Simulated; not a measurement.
# Quasiparticle gap of BaTiO3 (Pm-3m)

How far does one-shot GW move the HSE06 gap of BaTiO3 (Pm-3m)?

Main program and level: unnamed code; HSE06, then G0W0 on it, plane waves, PAW.

**The experiments to reproduce.**

- Gap 3.2 eV: optical gap from first-derivative diffuse reflectance spectrum; UV-vis diffuse reflectance; powder (“Influence of Rapid Heat Treatment on the Photocatalytic Activity and Stability of Barium Titanates Against a Broad Range of Pollutants”, 2024, pmc:11596716).

- Gap 3.28 eV: optical gap from first-derivative diffuse reflectance spectrum; UV-vis diffuse reflectance; powder (commercial cubic reference powder, crystallite size 31.8 nm) (“Influence of Rapid Heat Treatment on the Photocatalytic Activity and Stability of Barium Titanates Against a Broad Range of Pollutants”, 2024, pmc:11596716).

This is a report of a sequence of runs, with most program output left out.

In doubt: masses and optical values from hybrid runs of this build are listed as unsure (step 3), which bears on the screening that GW takes from such a start.

## 1. Set-up

It takes space group Pm-3m (No. 221, cubic). The conventional cell has a = 4.006 Å, b = 4.006 Å, c = 4.006 Å, α = 90.00°, β = 90.00°, γ = 90.00°. Nearest to Ba lie 12 O at 2.83 Å. Ti has 6 O at 2.00 Å nearest. Nearest to O lie 2 Ti at 2.00 Å and 4 Ba at 2.83 Å. Farther neighbours and most contacts between anions are not listed.

Structure file:

```cif
data_structure
_symmetry_space_group_name_H-M 'Pm-3m'
_symmetry_Int_Tables_number 221
_cell_length_a 4.0060
_cell_length_b 4.0060
_cell_length_c 4.0060
_cell_angle_alpha 90.000
_cell_angle_beta 90.000
_cell_angle_gamma 90.000
_cell_volume 64.29
loop_
_atom_site_label
_atom_site_type_symbol
_atom_site_symmetry_multiplicity
_atom_site_Wyckoff_symbol
_atom_site_fract_x
_atom_site_fract_y
_atom_site_fract_z
_atom_site_occupancy
Ba1 Ba 1 b 0.50000 0.50000 0.50000 1
Ti1 Ti 1 a 0.00000 0.00000 0.00000 1
O1 O 3 d 0.50000 0.00000 0.00000 1
```

The cell and positions come from the Crystallography Open Database and are kept as given unless a step says otherwise. Spin-orbit coupling is left out unless a step names it. The default PAW set here is soft_2. Its files were made with PBE.

## 2. HSE06 levels on the mesh and at the corners of the zone

The screened hybrid is the usual rung above semilocal functionals: a quarter of exact exchange, cut off beyond a few ångström.

This step: DFT, HSE06, plane waves, PAW.

input.yaml reads:

```yaml
crystal:
  lattice:
    - [4.006, 0.0, 0.0]
    - [0.0, 4.006, 0.0]
    - [0.0, 0.0, 4.006]
  atoms:
    - { symbol: Ba, position: [0.5, 0.5, 0.5] }
    - { symbol: Ti, position: [0.0, 0.0, 0.0] }
    - { symbol: O, position: [0.5, 0.0, 0.0] }
    - { symbol: O, position: [0.0, 0.5, 0.0] }
    - { symbol: O, position: [0.0, 0.0, 0.5] }
kpoints:
  mp_grid: { grid: [4, 4, 4] }
  band_path:
    path: [[0.0, 0.0, 0.0], [0.0, 0.5, 0.0], [0.5, 0.5, 0.0], [0.5, 0.5, 0.5]]
    npoints: 1
hamiltonian:
  xc: hse06
scf:
  occupations: { method: fixed }
  n_extra_bands: 5
output:
  eigenvalues: true
```

Started as:

```
$ dft run input.yaml --threads 3 --pin off --max-ram 92160MiB --backend cuda --events-out ev --progress --plain --runs-dir out --devices 1 --max-vram 13GiB  # rebuilt from the run's record
```

Run time: 13 s. Hardware: 1 × NVIDIA H100 80GB HBM3 (shared by 6 runs) with 3 threads of AMD EPYC 7R13 (Zen 3), shared host; peak memory 1.1 GiB; 19 s of CPU time.

This step gave:

```yaml
gap: 3.182 eV
valence_top_at: R
conduction_bottom_at: Γ
least_direct_gap: 3.275 eV
exact_exchange_fraction: 0.25
```

The gap is indirect, with the least direct gap 0.09 eV higher.

## 3. One-shot GW

G0W0 replaces the xc potential by the self-energy, built once from these orbitals. Only a window of levels is corrected, while the sums run over the empty bands that the input names.

This step: G0W0 on HSE06, plane waves, PAW.

input.yaml, the sections that differ from step 2:

```yaml
kpoints:
  mp_grid: { grid: [4, 4, 4] }
scf:
  occupations: { method: fixed }
gw:
  n_empty_bands: 509
  ecut_chi: 230.0
  qp_bands: [v2, c2]
  qp_kpoints: band_edges
  screening: { model: contour_deformation }
# crystal, hamiltonian: as in step 2
# output: removed
```

Elapsed: 47 s, on 1 × NVIDIA H100 80GB HBM3 (shared by 6 runs) with 3 threads; peak memory 1.8 GiB; 48 s of CPU time.

This step gave:

* bands summed: 529
* RPA ε∞ on this mesh (eigenvalues): 4.865, 4.865, 4.865
* plane waves in the screening matrix: 485
* q-points in the mesh: 64
* G0W0 gap on the mesh: 3.480 eV
* k of the valence top: -0.5, -0.5, -0.5
* k of the conduction bottom: 0, 0, 0
* starting gap on the mesh: 3.182 eV
* Z at the valence top: 0.7507
* Z at the conduction bottom: 0.7678
* least direct G0W0 gap on the computed points: 3.626 eV

The gap on the mesh goes from 3.18 eV to 3.48 eV, a correction of +0.30 eV. Between the two edge states, bare exchange in place of the xc potential would open the gap by 10.69 eV, and correlation takes back 10.40 eV.

Limits: finite bands, cutoff and mesh; no spin-orbit coupling; coarse k mesh. v1 is the top filled band, c1 the lowest empty one. The levels before and after the correction (eV, zero at the valence-band top of each column):

|  | conduction bottom | valence top |
| --- | --- | --- |
| HSE06 | 3.18 | 0.00 |
| G0W0 | 3.48 | 0.00 |

|  | level | occupation | energy (eV) |
| --- | --- | --- | --- |
| HSE06 | Γ v2-v1 | 2 | -0.092 |
| HSE06 | Γ c1-c2 | 0 | 3.182 |
| HSE06 | (-0.5 -0.5 -0.5) v2-v1 | 2 | 0.000 |
| HSE06 | (-0.5 -0.5 -0.5) c1-c2 | 0 | 5.879 |
| G0W0 | Γ v2-v1 | 2 | -0.145 |
| G0W0 | Γ c1-c2 | 0 | 3.480 |
| G0W0 | (-0.5 -0.5 -0.5) v2-v1 | 2 | 0.000 |
| G0W0 | (-0.5 -0.5 -0.5) c1-c2 | 0 | 6.107 |

The parts of the quasiparticle energy at the two band edges (eV; QP = start + Σx + Σc − Vxc):

| run | edge | start | Σx | Σc | Vxc | Z | QP |
| --- | --- | --- | --- | --- | --- | --- | --- |
| G0W0 | valence top | 9.25 | -25.93 | 4.12 | -21.89 | 0.75 | 9.33 |
| G0W0 | conduction bottom | 12.43 | -11.99 | -6.28 | -18.65 | 0.77 | 12.81 |

For a hybrid start, Vxc holds its share of exact exchange.

## 4. Outcome

- HSE06 gap: 3.18 eV, indirect
- G0W0 gap on the mesh: 3.48 eV, from k = (-0.500, -0.500, -0.500) to k = Γ
- GW settings: 4×4×4 mesh, 509 empty bands, screening to 230 eV
- known limits: not at the basis limit; no spin-orbit coupling; coarse k mesh

**Reading.** The correction moves the gap on the mesh from 3.18 eV to 3.48 eV (+0.30 eV): the valence edge shifts by +0.08 eV and the conduction edge by +0.38 eV on the run's own scale. Z is 0.75 and 0.77 at the edges, as usual for well-defined quasiparticles. The GW step took 47 s, about 3.5 times the 13 s of the HSE06 step. Bands and cutoff are finite, so the gap is not at the basis limit. The miss can reach some tenths of an eV and take either sign; the mesh is an error of its own. Against experiment, by G0W0@HSE06: the gap of 3.48 eV lies +0.28 eV from the measured 3.2 eV (optical, 2024); the gap of 3.48 eV lies +0.20 eV from the measured 3.28 eV (optical, 2024). An exciton line or allowed optical edge lies below the quasiparticle gap by the binding energy; a forbidden edge can push the onset above it. The calculation has static nuclei and no excitons; a measured gap holds zero-point and thermal motion, which mostly lowers it. The 4×4×4 mesh is coarse for this cell (its supercell is 16 Å along the shortest edge). The RPA ε∞ on it, from the HSE06 start, is 4.87; such meshes misread the long-range screening, most where the gap is narrow. This is the ideal cubic cell; many perovskites, halides above all, are cubic only on average, and local tilts or off-centring can widen the gap. The many-body steps are scalar-relativistic: spin-orbit coupling is not in them.

[Paths, hosts, dates, memory and timing lines, banners, echoed tables and standing remarks are left out of the program output.]

[Logs are printed without paths, hosts, clocks, repeated set-up lines and the standing remarks that a program may print on its own settings, such as how far it seeks lower states.]

[Runs of the session that timed out or met a known fault of the program may be left out.]

[Cells called generated may have been cut or substituted from an entry of the Crystallography Open Database or the Materials Project.]

[Hosts, paths, dates, database ids (printed as entryN), source tags and the programs' standing remarks are cut or masked in the printed files.]
